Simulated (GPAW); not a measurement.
**BeTe (F-43m): one start, several treatments of the self-energy**

Wanted: the gap of BeTe (F-43m) under several approximations, with cost.

Method: PBE and many-body steps on it, plane waves, in GPAW 26.7.0.

The database entry behind the starting cell differs from later determinations by our own check (an axis about 1.5 % short against later determinations), so it need not match the best structure at ambient conditions.

## 1. The starting structure

Symmetry: F-43m, No. 216, cubic system. The conventional cell has a = 5.540 Å, b = 5.540 Å, c = 5.540 Å, α = 90.00°, β = 90.00°, γ = 90.00°. Nearest to Be lie 4 Te at 2.40 Å. Te has 4 Be at 2.40 Å nearest. Farther neighbours and most contacts between anions are not listed.

As a file:

```cif
data_structure
_symmetry_space_group_name_H-M 'F-43m'
_symmetry_Int_Tables_number 216
_cell_length_a 5.5400
_cell_length_b 5.5400
_cell_length_c 5.5400
_cell_angle_alpha 90.000
_cell_angle_beta 90.000
_cell_angle_gamma 90.000
_cell_volume 170.03
loop_
_atom_site_label
_atom_site_type_symbol
_atom_site_symmetry_multiplicity
_atom_site_Wyckoff_symbol
_atom_site_fract_x
_atom_site_fract_y
_atom_site_fract_z
_atom_site_occupancy
Be1 Be 4 a 0.00000 0.00000 0.00000 1
Te1 Te 4 d 0.25000 0.25000 0.75000 1
```

The cell and positions come from the Crystallography Open Database and are kept as given unless a step says otherwise. Spin-orbit coupling is left out unless a step names it.

## 2. Empty states on the mesh, 6×6×6 mesh, 233 bands

This step: GPAW 26.7.0; DFT, PBE, plane waves, PAW.

The sums over transitions need many empty states on a uniform mesh; this step solves for them.

Contents of run.py:

```python
import json
import numpy as np
from gpaw.mpi import world
from gpaw import GPAW

calc = GPAW('gs.gpw').fixed_density(kpts={'size': (6, 6, 6), 'gamma': True},
    parallel={'domain': 1, 'band': 1},
    txt='nscf.txt')
calc.diagonalize_full_hamiltonian(nbands=233)
calc.write('full.gpw', mode='all')
res = {}
kpts = calc.get_ibz_k_points()
res['kpts'] = kpts
res['eigenvalues'] = [calc.get_eigenvalues(kpt=k) for k in range(len(kpts))]
res['n_electrons'] = calc.get_number_of_electrons()

if world.rank == 0:
    with open('result.json', 'w') as f:
        json.dump(res, f, default=lambda x: x.tolist())
```

Started as:

```console
mpirun -n 8 gpaw python run.py
```

Numbers of over 12 decimals in the logs are rounded to 6 here.

The program printed:

```text
Diagonalizing LCAO Hamiltonian
Converting LCAO to pw mode
convergence criteria:
- Maximum integral of absolute [eigenst]ate change: 4e-08 eV^2 / valence electron
maximum number of iterations: 100

SCF iterations
|iter     |     time |      energy | eigst |  dens |
|iter:   1|  |             | +1.10 |       |
|iter:   2|  |             | -0.55 |       |
|iter:   3|  |             | -2.35 |       |
|iter:   4|  |             | -3.96 |       |
|iter:   5|  |             | -5.31 |       |
|iter:   6|  |             | -6.64 |       |
|iter:   7|  |             | -7.50c|       |
SCF steps: 7
  __  _  _
 | _ |_)|_||  |
 |__||  | ||/\| - 26.7.0

Input parameters:
  mode=PW(ecut=600.0),
  convergence={'density': 1e-06, 'bands': -3},
  gpts=array([24, 24, 24]),
  kpts=MonkhorstPack(size=(6, 6, 6), gamma=True),
  maxiter=100,
  nbands=11,
  occupations=Occupations(name='fermi-dirac', width=0.001, fixmagmom=False),
  parallel={'domain': 1, 'band': 1},
  xc=XC(name='PBE')
Matrix size: 1411x1411
# Writing to full.gpw (mode='all')
  [... matrices ...]

timing:  # [seconds]
  Total: 2.919  # ━━━━━━━━━━━━━━━━━━━━━━━━━━━━━━━━━━━━━━━━━━━━━━━━━━━━━━━━━━━
```

It took 5.9 s on 8 MPI ranks of Intel Xeon 6975P-C (Granite Rapids), shared host; peak memory 2.3 GiB; 45 s of CPU time.

Numbers from this step:

```
gap                                                           : 1.858 eV
k of the valence top                                          : 0, 0, 0
k of the conduction bottom                                    : 0.5, 0.5, 0
least direct gap                                              : 3.585 eV
k points computed                                             : 16
lowest point of the top converged band, above the valence top : 162.7746 eV
```

On this mesh the gap is 1.858 eV.

## 3. G0W0, Godby-Needs plasmon pole

Now the one-shot GW correction: screening in the RPA, then the self-energy of the levels asked for.

This step: G0W0 with a vertex from the rALDA kernel on PBE, plane waves, PAW.

Contents of run.py:

```python
import json
import numpy as np
from gpaw.mpi import world
from gpaw.response.g0w0 import G0W0

gw = G0W0('full.gpw',
    filename='gw',
    kpts=[0, 12],
    bands=(2, 6),
    ecut=175,
    nbands=223,
    integrate_gamma='WS',
    ppa=True,
    xc='rALDA',
    fxc_mode=None,
    fxc_modes=['GWP', 'GWS', 'GWG'],
    do_GW_too=True)
gw.calculate()
res = {mode: {k: v for k, v in r.items() if k != 'sigma_eskwn'}
       for mode, r in gw.all_results.items()}

if world.rank == 0:
    with open('result.json', 'w') as f:
        json.dump(res, f, default=lambda x: x.tolist())
```

Started as:

```console
mpirun -n 8 gpaw python run.py
```

The program printed:

```text
Using integrator: PointIntegrator
FrequencyGridDescriptor(from 0.000+0.000j to 0.000+27.211j eV, 2 points)
Nonperiodic BCs:  [False False False]
Using integrator: PointIntegrator
FrequencyGridDescriptor(from 0.000+0.000j to 0.000+27.211j eV, 2 points)
Nonperiodic BCs:  [False False False]
  ___  _ _ _
 |   || | | |
 | | || | | |
 |__ ||_____|
 |___|

BZ k-points: Symmetries present (total): 24

  [... matrices ...]
216 k-points: 6 x 6 x 6 Monkhorst-Pack grid + [1/12,1/12,1/12]
16 k-points in the irreducible part of the Brillouin zone
       k-points in crystal coordinates                weights
   0:     0.00000000    0.00000000    0.00000000          1/216
   1:     0.16666667    0.16666667    0.00000000          6/216
   2:     0.16666667    0.16666667    0.16666667          8/216
   3:     0.33333333    0.16666667    0.16666667         12/216
   4:     0.33333333    0.33333333   -0.33333333         12/216
   5:     0.33333333    0.33333333    0.00000000          6/216
   6:     0.33333333    0.33333333    0.16666667         24/216
   7:     0.33333333    0.33333333    0.33333333          8/216
   8:     0.50000000    0.33333333   -0.33333333         24/216
   9:     0.50000000    0.33333333   -0.16666667         12/216
          ...
  15:     0.50000000    0.50000000    0.50000000          4/216

Distributing spins, k-points and bands (1 x 2 x 4) over 8 processes
Number of blocks: 1

Quasi particle states:
k-points (IBZ indices): [0, 12]
Band range: (2, 6)
  [... matrices ...]
Computational parameters:
Plane wave cut-off: 175 eV
Number of bands: 223
Coulomb cutoff: None
Broadening: 0.1 eV

fxc modes: GW, GWG, GWP, GWS
Kernel: rALDA
Using Godby-Needs plasmon-pole approximation:
  Fitting energy: i*E0, E0 = 1.000 Hartree
Summing all q:

Calculating screened Coulomb potential
No Coulomb truncation
FrequencyGridDescriptor(from 0.000+0.000j to 0.000+27.211j eV, 2 points)
Removing empty qpoint cache files...

Calculating chi0 body with:
    Ground state adapter containing:
    Number of spins: 1
    Number of kpoints: 216
    Number of irreducible kpoints: 16
    Number of completely occupied states: 4
    Number of partially occupied states: 4
    Occupied states memory: 0.84375 M / cpu

    Linear response parametrization:
    q_c: [1.3877787807814457e-17, 1.3877787807814457e-17, 1.3877787807814457e-17]
    Number of frequency points: 2
    Planewave cutoff: 175.0
    Number of bands: 223
    Number of planewaves: 229
    Broadening (eta): 1e-06
    comm.size: 8
    kncomm.size: 8
    blockcomm.size: 1

    Memory estimate of potentially large arrays:
        chi0_wGG: 1.600372 M / cpu
Integrating chi0 body.

Symmetries of q_c:
    Direct symmetries (Uq -> q): 24
    Indirect symmetries (TUq -> q): 24
In total 48 allowed symmetries.

  [... matrices ...]
16 groups of equivalent kpoints. 92.592593% reduction.

Integral kind: response function
Integrating chi0 head and wings.

Symmetries of q_c:
    Direct symmetries (Uq -> q): 24
    Indirect symmetries (TUq -> q): 24
In total 48 allowed symmetries.

  [... matrices ...]
16 groups of equivalent kpoints. 92.592593% reduction.

Integral kind: response function wings
Calculating rALDA kernel at 175.0 eV cutoff
q point 0 complete
q point 1 complete
q point 2 complete
q point 3 complete
q point 4 complete
q point 5 complete
q point 6 complete
q point 7 complete
q point 8 complete
q point 9 complete
q point 10 complete
[... the further q-points ...]

Results:
f:      Occupation numbers
eps:     KS-eigenvalues [eV]
vxc:     KS vxc [eV]
exx:     Exact exchange [eV]
sigma:   Self-energies [eV]
dsigma:  Self-energy derivatives
Z:       Renormalization factors
qp:      QP-energies [eV]

k-point 0 (0): (0.000, 0.000, 0.000)                GWP
band       f     eps     vxc     exx   sigma  dsigma       Z      qp
                                                                  GWP
   2   1.000   5.561 -14.534 -16.109   0.661  -0.263   0.792   4.838
   3   1.000   5.561 -14.534 -16.109   0.661  -0.263   0.792   4.838
   4   0.000   9.146 -10.888  -6.448  -4.298  -0.274   0.785   9.257
   5   0.000   9.146 -10.888  -6.448  -4.298  -0.274   0.785   9.257
                                                                  GWS
   2   1.000   5.561 -14.534 -16.109   1.312  -0.225   0.816   5.346
   3   1.000   5.561 -14.534 -16.109   1.312  -0.225   0.816   5.346
[...]
GWG
[...]
GW
[...]
k-point 1 (12): (0.500, 0.500, 0.000)                GWP
band       f     eps     vxc     exx   sigma  dsigma       Z      qp
                                                                  GWP
[...]
GWS
[...]
GWG
[...]
GW
[...]
3   1.000   2.726 -12.666 -15.429   1.665  -0.276   0.784   1.865
   4   0.000   7.420  -9.495  -5.687  -3.740  -0.231   0.812   7.475
   5   0.000   8.171 -10.359  -6.455  -3.846  -0.243   0.804   8.217
```

The job ended after 8 min (8 MPI ranks; peak memory 7.3 GiB; 64 min of CPU time).

This step gave:

| Item | Value |
| --- | --- |
| gap with the vertex in the polarisability | 2.490 eV |
| gap with the vertex in the self-energy | 2.696 eV |
| gap with the vertex in both | 2.614 eV |
| G0W0 gap on the points computed | 2.581 eV |
| least direct G0W0 gap on the computed points | 4.536 eV |
| Z at the valence top | 0.8011 |
| Z at the conduction bottom | 0.8122 |
| starting gap on the mesh | 1.858 eV |
| k of the valence top | 0, 0, 0 |
| k of the conduction bottom | 0.5, 0.5, 0 |

The gap on the mesh goes from 1.86 eV to 2.58 eV, a correction of +0.72 eV.

## 4. G0W0 with rALDA vertex

Changes to run.py since step 3:

```diff
@@ -9,4 +9,4 @@
     bands=(2, 6),
-    ecut=175,
-    nbands=223,
+    ecut=105,
+    nbands=103,
     integrate_gamma='WS',
@@ -14,5 +14,3 @@
     xc='rALDA',
-    fxc_mode=None,
-    fxc_modes=['GWP', 'GWS', 'GWG'],
-    do_GW_too=True)
+    fxc_mode='GWG')
 gw.calculate()
```

Started as:

```console
mpirun -n 8 gpaw python run.py
```

The program printed:

```text
Using integrator: PointIntegrator
FrequencyGridDescriptor(from 0.000+0.000j to 0.000+27.211j eV, 2 points)
Nonperiodic BCs:  [False False False]
Using integrator: PointIntegrator
FrequencyGridDescriptor(from 0.000+0.000j to 0.000+27.211j eV, 2 points)
Nonperiodic BCs:  [False False False]
  ___  _ _ _
 |   || | | |
 | | || | | |
 |__ ||_____|
 |___|

BZ k-points: Symmetries present (total): 24

  [... matrices ...]
216 k-points: 6 x 6 x 6 Monkhorst-Pack grid + [1/12,1/12,1/12]
16 k-points in the irreducible part of the Brillouin zone
       k-points in crystal coordinates                weights
   0:     0.00000000    0.00000000    0.00000000          1/216
   1:     0.16666667    0.16666667    0.00000000          6/216
   2:     0.16666667    0.16666667    0.16666667          8/216
[...]
9:     0.50000000    0.33333333   -0.16666667         12/216
          ...
  15:     0.50000000    0.50000000    0.50000000          4/216

Distributing spins, k-points and bands (1 x 2 x 4) over 8 processes
Number of blocks: 1

Quasi particle states:
k-points (IBZ indices): [0, 12]
Band range: (2, 6)
  [... matrices ...]
Computational parameters:
Plane wave cut-off: 105 eV
Number of bands: 103
Coulomb cutoff: None
Broadening: 0.1 eV

fxc modes: GWG
Kernel: rALDA
Using Godby-Needs plasmon-pole approximation:
  Fitting energy: i*E0, E0 = 1.000 Hartree
Summing all q:

Calculating screened Coulomb potential
No Coulomb truncation
FrequencyGridDescriptor(from 0.000+0.000j to 0.000+27.211j eV, 2 points)
Removing empty qpoint cache files...

Calculating chi0 body with:
    Ground state adapter containing:
    Number of spins: 1
    Number of kpoints: 216
    Number of irreducible kpoints: 16
    Number of completely occupied states: 4
[...]
Linear response parametrization:
    q_c: [1.3877787807814457e-17, 1.3877787807814457e-17, 1.3877787807814457e-17]
    Number of frequency points: 2
    Planewave cutoff: 105.0
    Number of bands: 103
    Number of planewaves: 113
    Broadening (eta): 1e-06
    comm.size: 8
    kncomm.size: 8
    blockcomm.size: 1

    Memory estimate of potentially large arrays:
        chi0_wGG: 0.389679 M / cpu
Integrating chi0 body.

Symmetries of q_c:
    Direct symmetries (Uq -> q): 24
    Indirect symmetries (TUq -> q): 24
In total 48 allowed symmetries.

  [... matrices ...]
16 groups of equivalent kpoints. 92.592593% reduction.

Integral kind: response function
Integrating chi0 head and wings.

Symmetries of q_c:
    Direct symmetries (Uq -> q): 24
    Indirect symmetries (TUq -> q): 24
In total 48 allowed symmetries.

  [... matrices ...]
16 groups of equivalent kpoints. 92.592593% reduction.

Integral kind: response function wings
Calculating rALDA kernel at 105.0 eV cutoff
q point 0 complete
q point 1 complete
q point 2 complete
[...]
q point 9 complete
q point 10 complete
[... the further q-points ...]

Results:
f:      Occupation numbers
eps:     KS-eigenvalues [eV]
vxc:     KS vxc [eV]
exx:     Exact exchange [eV]
sigma:   Self-energies [eV]
dsigma:  Self-energy derivatives
Z:       Renormalization factors
qp:      QP-energies [eV]

k-point 0 (0): (0.000, 0.000, 0.000)                GWG
band       f     eps     vxc     exx   sigma  dsigma       Z      qp
                                                                  GWG
   2   1.000   5.561 -14.534 -16.109   1.332  -0.236   0.809   5.365
   3   1.000   5.561 -14.534 -16.109   1.332  -0.236   0.809   5.365
   4   0.000   9.146 -10.888  -6.448  -3.482  -0.239   0.807   9.919
[...]
k-point 1 (12): (0.500, 0.500, 0.000)                GWG
band       f     eps     vxc     exx   sigma  dsigma       Z      qp
                                                                  GWG
[...]
4   0.000   7.420  -9.495  -5.687  -3.160  -0.214   0.823   7.953
   5   0.000   8.171 -10.359  -6.455  -3.250  -0.227   0.815   8.704
```

Wall time 76 s (8 MPI ranks); peak memory 4.1 GiB.

Numbers from this step:

```yaml
quasiparticle_gap_on_the_points_computed: 2.588 eV
least_direct_quasiparticle_gap_on_the_computed_points: 4.555 eV
z_at_the_valence_top: 0.8091
z_at_the_conduction_bottom: 0.8234
starting_gap_on_the_mesh: 1.858 eV
k_of_the_valence_top: 0, 0, 0
k_of_the_conduction_bottom: 0.5, 0.5, 0
```

Against G0W0 in GPAW (6×6×6 mesh, 223 bands, screening to 175 eV, Godby-Needs plasmon pole), the gap moves by +0.007 eV.

## 5. Side by side

Times are wall times on 8 MPI ranks of Intel Xeon 6975P-C (Granite Rapids), shared host, good to a factor of about two.

| run | mesh | bands | screening cutoff (eV) | DFT gap (eV) | gap on the mesh (eV) | direct (eV) | time |
| --- | --- | --- | --- | --- | --- | --- | --- |
| G0W0, Godby-Needs plasmon pole | 6×6×6 | 223 | 175 | 1.858 | 2.581 | 4.536 | 8 min |
| G0W0 with rALDA vertex | 6×6×6 | 103 | 105 | 1.858 | 2.588 | 4.555 | 76 s |

## 6. Summary of results

| Quantity | Value |
| --- | --- |
| G0W0, Godby-Needs plasmon pole | 2.581 eV |
| G0W0 with rALDA vertex | 2.588 eV |
| known limits | not at the basis limit; no spin-orbit coupling |

G0W0 with rALDA vertex: +0.007 eV against G0W0, Godby-Needs plasmon pole, at other bands or cutoff, so not like for like. With the rALDA kernel as a vertex the gap is 2.49 eV (in the polarisability), 2.70 eV (in the self-energy) and 2.61 eV (in both), against 2.58 eV without. Bands and cutoff are finite, so the gap is not at the basis limit. The miss can reach some tenths of an eV and take either sign; the mesh is an error of its own. These stock PAW sets were not made for GW; the filled d or f shell of Te lies in the frozen core, which bears on start and correction. In the G0W0 runs levels were corrected at 2 k points alone, so a gap called «on the mesh» is the least over those, and an edge elsewhere would be missed. The many-body steps are scalar-relativistic: spin-orbit coupling is not in them.

[Paths, hosts, dates, memory and timing lines, banners, echoed tables and standing remarks are left out of the program output.]

[Logs are printed without paths, hosts, clocks, repeated set-up lines and the standing remarks that a program may print on its own settings, such as how far it seeks lower states.]

[Runs of the session that timed out or met a known fault of the program may be left out.]

[Hosts, paths, dates, database ids (printed as entryN), source tags and the programs' standing remarks are cut or masked in the printed files.]
